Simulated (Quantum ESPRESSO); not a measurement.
## ZrO2 (Cubic zirconia): modes at Γ and the response to a field

Which modes does ZrO2 (Cubic zirconia) have at the zone centre?

Calculated with Quantum ESPRESSO 7.5; DFT PBE, scalar-relativistic, plane waves, GBRV ultrasoft pseudopotentials.

The database entry behind the starting cell differs from later determinations by our own check (about 0.5 % short), so it need not match the best structure at ambient conditions.

## 1. Set-up

Symmetry: Fm-3m, No. 225, cubic system. Conventional cell: a = 5.070 Å, b = 5.070 Å, c = 5.070 Å, α = 90.00°, β = 90.00°, γ = 90.00°. Nearest to Zr lie 8 O at 2.20 Å. O has 4 Zr at 2.20 Å nearest. Farther neighbours and most contacts between anions are not listed.

## 2. A first look

A cheap run with smearing and empty bands tells whether the crystal has a gap, which decides between fixed occupations and smearing later on.

probe.in reads:

```
&CONTROL
  calculation = 'scf'
  prefix      = 'x'
  outdir      = './tmp'
  pseudo_dir  = './pseudo'
  tprnfor     = .true.
  tstress     = .true.
  verbosity   = 'high'
/
&SYSTEM
  ibrav       = 0
  nat         = 3
  ntyp        = 2
  ecutwfc     = 55.0
  ecutrho     = 440.0
  occupations = 'smearing'
  smearing    = 'gaussian'
  degauss     = 0.01
/
&ELECTRONS
  conv_thr         = 1.0d-07
  mixing_beta      = 0.7
  electron_maxstep = 100
/
ATOMIC_SPECIES
 Zr     91.2240  Zr.upf
 O      15.9990  O.upf
CELL_PARAMETERS angstrom
    -2.535000000    0.000000000    2.535000000
     0.000000000    2.535000000    2.535000000
    -2.535000000    2.535000000    0.000000000
ATOMIC_POSITIONS crystal
 Zr     0.000000000   0.000000000   0.000000000
 O      0.750000000   0.750000000   0.750000000
 O      0.250000000   0.250000000   0.250000000
K_POINTS automatic
 6 6 6 0 0 0
```

Command:

```
> OMP_NUM_THREADS=1 mpirun -n 4 pw.x -nk 4 -in probe.in > probe.out
```

Log:

```text
[banners, grids, parts of the stress and lines that vanish by symmetry left out]
Program PWSCF v.7.5
     Message from routine setup:
     using ibrav=0 with symmetry is DISCOURAGED, use correct ibrav instead
[...]
kinetic-energy cutoff     =      55.0000  Ry
     charge density cutoff     =     440.0000  Ry
     scf convergence threshold =      1.0E-07
[...]
Exchange-correlation= SLA  PW   PBE  PBE
                           (   1   4   3   4   0   0   0)
[...]
48 Sym. Ops., with inversion, found
[...]
(     0          1          0      )
                  (     0          0          1      )
[...]
(  0.0000000  1.0000000  0.0000000 )
                  ( -0.0000000 -0.0000000  1.0000000 )
[...]
(     1          0         -1      )
                  (     0          0         -1      )
[...]
(     0          1         -1      )
                  (     0          1          0      )
[...]
( -1.0000000  0.0000000  0.0000000 )
                  (  0.0000000  1.0000000 -0.0000000 )
[...]
number of k points=    16  Gaussian smearing, width (Ry)=  0.0100
[...]
End of self-consistent calculation
[...]
the Fermi energy is    13.9003 ev
!    total energy              =    -164.20197380 Ry
[...]
convergence has been achieved in   9 iterations
[...]
atom    1 type  1   force =     0.00000000    0.00000000    0.00000000
     atom    2 type  2   force =     0.00000000    0.00000000   -0.00000000
     atom    3 type  2   force =     0.00000000   -0.00000000    0.00000000
[...]
Total force =     0.000000     Total SCF correction =     0.000000
[...]
total   stress  (Ry/bohr**3)                   (kbar)     P=       66.78
[...]
XML data file, charge density, pseudopotentials, collected wavefunctions

   JOB DONE.
```

The job ended after 2.9 s (4 MPI ranks of Arm Neoverse V2, shared host; 11 s of CPU time).

Read from the output:

```yaml
volume_per_atom: 10.86 Å³
pressure: 6.678 GPa
gap_on_the_k_mesh: 3.398 eV
```

A gap of 3.4 eV opens on this mesh, so the crystal is taken as an insulator; the start stands at 6.7 GPa.

## 3. Relaxation

The relaxation runs at a cutoff a fifth above that of the response, since stress converges more slowly with the basis than frequencies do. Forces and stress are brought to rest with tight thresholds.

relax.in reads:

```
&CONTROL
  calculation   = 'vc-relax'
  prefix        = 'x'
  outdir        = './tmp'
  pseudo_dir    = './pseudo'
  tprnfor       = .true.
  tstress       = .true.
  forc_conv_thr = 2.0d-05
  etot_conv_thr = 1.0d-07
  nstep         = 40
/
&SYSTEM
  ibrav       = 0
  nat         = 3
  ntyp        = 2
  ecutwfc     = 66
  ecutrho     = 528.0
  occupations = 'fixed'
  nbnd        = 14
/
&ELECTRONS
  conv_thr         = 1.0d-11
  mixing_beta      = 0.7
  electron_maxstep = 100
/
&IONS
/
&CELL
  press_conv_thr = 0.2
/
ATOMIC_SPECIES
 Zr     91.2240  Zr.upf
 O      15.9990  O.upf
CELL_PARAMETERS angstrom
    -2.535000000    0.000000000    2.535000000
     0.000000000    2.535000000    2.535000000
    -2.535000000    2.535000000    0.000000000
ATOMIC_POSITIONS crystal
 Zr     0.000000000   0.000000000   0.000000000
 O      0.750000000   0.750000000   0.750000000
 O      0.250000000   0.250000000   0.250000000
K_POINTS automatic
 8 8 8 0 0 0
```

Command:

```
> OMP_NUM_THREADS=1 mpirun -n 4 pw.x -nk 4 -in relax.in > relax.out
```

Log:

```text
[banners, grids, parts of the stress and lines that vanish by symmetry left out]
[banner, memory and clock lines left out]
Program PWSCF v.7.5

[...]
kinetic-energy cutoff     =      66.0000  Ry
     charge density cutoff     =     528.0000  Ry
     scf convergence threshold =      1.0E-11
[...]
energy convergence thresh.=      1.0E-07
     force convergence thresh. =      2.0E-05
     press convergence thresh. =      2.0E-01
     Exchange-correlation= SLA  PW   PBE  PBE
                           (   1   4   3   4   0   0   0)
[...]
48 Sym. Ops., with inversion, found
[...]
number of k points=    29
[...]
End of self-consistent calculation
[...]
highest occupied, lowest unoccupied level (ev):    12.4421   15.8406
!    total energy              =    -164.20238227 Ry
[...]
convergence has been achieved in  15 iterations
[...]
atom    1 type  1   force =     0.00000000    0.00000000    0.00000000
     atom    2 type  2   force =     0.00000000    0.00000000   -0.00000000
     atom    3 type  2   force =     0.00000000    0.00000000    0.00000000
     Total force =     0.000000     Total SCF correction =     0.000000
[...]
total   stress  (Ry/bohr**3)                   (kbar)     P=       69.03
[...]
number of bfgs steps    =   0
[...]
CELL_PARAMETERS (angstrom)
[...]
ATOMIC_POSITIONS (crystal)
Zr               0.0000000000        0.0000000000        0.0000000000
O                0.7500000000        0.7500000000        0.7500000000
O                0.2500000000        0.2500000000        0.2500000000
[...]
New effective cutoffs (rho, wfc):  515.54   64.46
[...]
End of self-consistent calculation
[...]
highest occupied, lowest unoccupied level (ev):    11.8715   15.1726
!    total energy              =    -164.20368890 Ry
[...]
convergence has been achieved in   8 iterations
[...]
atom    1 type  1   force =    -0.00000000   -0.00000000    0.00000000
     atom    2 type  2   force =    -0.00000000    0.00000000    0.00000000
     atom    3 type  2   force =     0.00000000   -0.00000000    0.00000000
     Total force =     0.000000     Total SCF correction =     0.000000
[...]
total   stress  (Ry/bohr**3)                   (kbar)     P=      -17.34
[...]
number of bfgs steps    =   1
[...]
CELL_PARAMETERS (angstrom)
[...]
ATOMIC_POSITIONS (crystal)
Zr               0.0000000000       -0.0000000000       -0.0000000000
[...]
New effective cutoffs (rho, wfc):  517.99   64.77
[...]
End of self-consistent calculation
[...]
highest occupied, lowest unoccupied level (ev):    11.9862   15.3073
!    total energy              =    -164.20378887 Ry
[...]
convergence has been achieved in   8 iterations
[...]
atom    1 type  1   force =     0.00000000    0.00000000    0.00000000
     atom    2 type  2   force =     0.00000000    0.00000000    0.00000000
     atom    3 type  2   force =    -0.00000000   -0.00000000   -0.00000000
     Total force =     0.000000     Total SCF correction =     0.000000
[...]
total   stress  (Ry/bohr**3)                   (kbar)     P=       -0.76
[...]
number of bfgs steps    =   2
[...]
CELL_PARAMETERS (angstrom)
[...]
ATOMIC_POSITIONS (crystal)
[...]
New effective cutoffs (rho, wfc):  518.10   64.78
[...]
End of self-consistent calculation
[...]
highest occupied, lowest unoccupied level (ev):    11.9915   15.3135
!    total energy              =    -164.20378905 Ry
[...]
convergence has been achieved in   6 iterations
[...]
atom    1 type  1   force =    -0.00000000   -0.00000000    0.00000000
     atom    2 type  2   force =    -0.00000000    0.00000000   -0.00000000
     atom    3 type  2   force =    -0.00000000    0.00000000    0.00000000
     Total force =     0.000000     Total SCF correction =     0.000000
[...]
total   stress  (Ry/bohr**3)                   (kbar)     P=        0.01
[...]
number of bfgs steps    =   3
[...]
small trust_radius: resetting bfgs history
[...]
CELL_PARAMETERS (angstrom)
[...]
ATOMIC_POSITIONS (crystal)
[...]
New effective cutoffs (rho, wfc):  518.10   64.78
[...]
End of self-consistent calculation
[...]
highest occupied, lowest unoccupied level (ev):    11.9914   15.3134
!    total energy              =    -164.20378905 Ry
[...]
convergence has been achieved in   3 iterations
[...]
atom    1 type  1   force =    -0.00000000   -0.00000000    0.00000000
     atom    2 type  2   force =    -0.00000000   -0.00000000   -0.00000000
     atom    3 type  2   force =    -0.00000000    0.00000000    0.00000000
     Total force =     0.000000     Total SCF correction =     0.000000
[...]
total   stress  (Ry/bohr**3)                   (kbar)     P=       -0.00
[...]
bfgs converged in   5 scf cycles and   4 bfgs steps
[...]
End of BFGS Geometry Optimization
     Final enthalpy           =    -164.2037890546 Ry
     File ./tmp/x.bfgs deleted, as requested
[...]
CELL_PARAMETERS (angstrom)
[...]
ATOMIC_POSITIONS (crystal)
[...]
O                0.7500000000        0.7500000000        0.7500000000
O                0.2500000000        0.2500000000        0.2500000000
[...]
Final scf calculation at the relaxed structure.
[...]
kinetic-energy cutoff     =      66.0000  Ry
     charge density cutoff     =     528.0000  Ry
     scf convergence threshold =      1.0E-13
[...]
press convergence thresh. =      2.0E-01
     Exchange-correlation= SLA  PW   PBE  PBE
                           (   1   4   3   4   0   0   0)
[...]
48 Sym. Ops., with inversion, found
[...]
number of k points=    29
[...]
End of self-consistent calculation
[...]
highest occupied, lowest unoccupied level (ev):    11.9914   15.3134
!    total energy              =    -164.20379712 Ry
[...]
convergence has been achieved in  17 iterations
[...]
atom    1 type  1   force =    -0.00000000    0.00000000   -0.00000000
     atom    2 type  2   force =    -0.00000000   -0.00000000    0.00000000
     atom    3 type  2   force =    -0.00000000   -0.00000000    0.00000000
     Total force =     0.000000     Total SCF correction =     0.000000
[...]
total   stress  (Ry/bohr**3)                   (kbar)     P=        0.06
[...]
XML data file, charge density, pseudopotentials, collected wavefunctions
```

The job ended after 30 s (4 MPI ranks; 2 min of CPU time).

Relaxation path:

```csv
step,energy less that of the first step (eV),largest force (eV/Å),pressure (GPa),volume (Å³)
1,0.0000,0.0000,6.90,32.58
2,-0.0178,0.0000,-1.73,33.74
3,-0.0191,0.0000,-0.08,33.50
4,-0.0191,0.0000,0.00,33.49
5,-0.0191,0.0000,0.00,33.49
6,-0.0192,0.0000,0.01,33.49
```

```csv
"conventional cell, symmetrised",before,after,change
a (Å),5.070,5.117,+0.9 %
b (Å),5.070,5.117,+0.9 %
c (Å),5.070,5.117,+0.9 %
volume (Å³/atom),10.86,11.16,+2.8 %
```

Final coordinates:

```cif
data_structure
_symmetry_space_group_name_H-M 'P 1'
_symmetry_Int_Tables_number 1
_cell_length_a 3.6181
_cell_length_b 3.6181
_cell_length_c 3.6181
_cell_angle_alpha 60.000
_cell_angle_beta 60.000
_cell_angle_gamma 60.000
_cell_volume 33.49
loop_
_atom_site_label
_atom_site_type_symbol
_atom_site_fract_x
_atom_site_fract_y
_atom_site_fract_z
_atom_site_occupancy
Zr1 Zr 0.00000 0.00000 0.00000 1
O2 O 0.75000 0.75000 0.75000 1
O3 O 0.25000 0.25000 0.25000 1
```

The last row of the table of steps is pw.x's closing run on a basis chosen anew for the final cell, so its energy can jump.

Read from the output:

```yaml
volume_per_atom: 11.16 Å³
pressure: 0.006000 GPa
gap_on_the_k_mesh: 3.322 eV
```

The volume changes by +2.8 % from the cell with which this run began.

## 4. Self-consistent run for the response

The response is built on this ground state, so it is converged far tighter than an energy would need. With a gap, occupations are fixed, which also allows the response to an electric field.

scf.in reads:

```
&CONTROL
  calculation = 'scf'
  prefix      = 'x'
  outdir      = './tmp'
  pseudo_dir  = './pseudo'
  tprnfor     = .true.
  tstress     = .true.
/
&SYSTEM
  ibrav       = 0
  nat         = 3
  ntyp        = 2
  ecutwfc     = 55.0
  ecutrho     = 440.0
  occupations = 'fixed'
  nbnd        = 14
/
&ELECTRONS
  conv_thr         = 1.0d-12
  mixing_beta      = 0.7
  electron_maxstep = 100
/
ATOMIC_SPECIES
 Zr     91.2240  Zr.upf
 O      15.9990  O.upf
CELL_PARAMETERS angstrom
    -2.558382504    0.000000000    2.558382504
     0.000000000    2.558382504    2.558382504
    -2.558382504    2.558382504    0.000000000
ATOMIC_POSITIONS crystal
 Zr     0.000000000   0.000000000   0.000000000
 O      0.750000000   0.750000000   0.750000000
 O      0.250000000   0.250000000   0.250000000
K_POINTS automatic
 8 8 8 0 0 0
```

Command:

```
> OMP_NUM_THREADS=1 mpirun -n 4 pw.x -nk 4 -in scf.in > scf.out
```

Log:

```text
[banners, grids, parts of the stress and lines that vanish by symmetry left out]
[banner, memory and clock lines left out]
Program PWSCF v.7.5

[...]
kinetic-energy cutoff     =      55.0000  Ry
     charge density cutoff     =     440.0000  Ry
     scf convergence threshold =      1.0E-12
[...]
Exchange-correlation= SLA  PW   PBE  PBE
                           (   1   4   3   4   0   0   0)
[...]
48 Sym. Ops., with inversion, found
[...]
number of k points=    29
[...]
End of self-consistent calculation
[...]
highest occupied, lowest unoccupied level (ev):    11.9915   15.3137
!    total energy              =    -164.20339753 Ry
[...]
convergence has been achieved in  14 iterations
[...]
atom    1 type  1   force =     0.00000000    0.00000000   -0.00000000
     atom    2 type  2   force =     0.00000000    0.00000000    0.00000000
     atom    3 type  2   force =     0.00000000    0.00000000   -0.00000000
     Total force =     0.000000     Total SCF correction =     0.000000
[...]
total   stress  (Ry/bohr**3)                   (kbar)     P=       -1.80
[...]
XML data file, charge density, pseudopotentials, collected wavefunctions
```

Wall time 6.6 s (4 MPI ranks); 26 s of CPU time.

This step gave:

- pressure: -0.1800 GPa

The cell stands at -0.18 GPa, close enough for phonons.

(Continued in part 2 of 5.)

[Host names and launcher messages were left out of these logs when they were recorded.]

[Logs are printed without paths, hosts, clocks, repeated set-up lines and the standing remarks that a program may print on its own settings, such as how far it seeks lower states.]

[Hosts, paths, dates, database ids (printed as entryN), source tags and the programs' standing remarks are cut or masked in the printed files.]
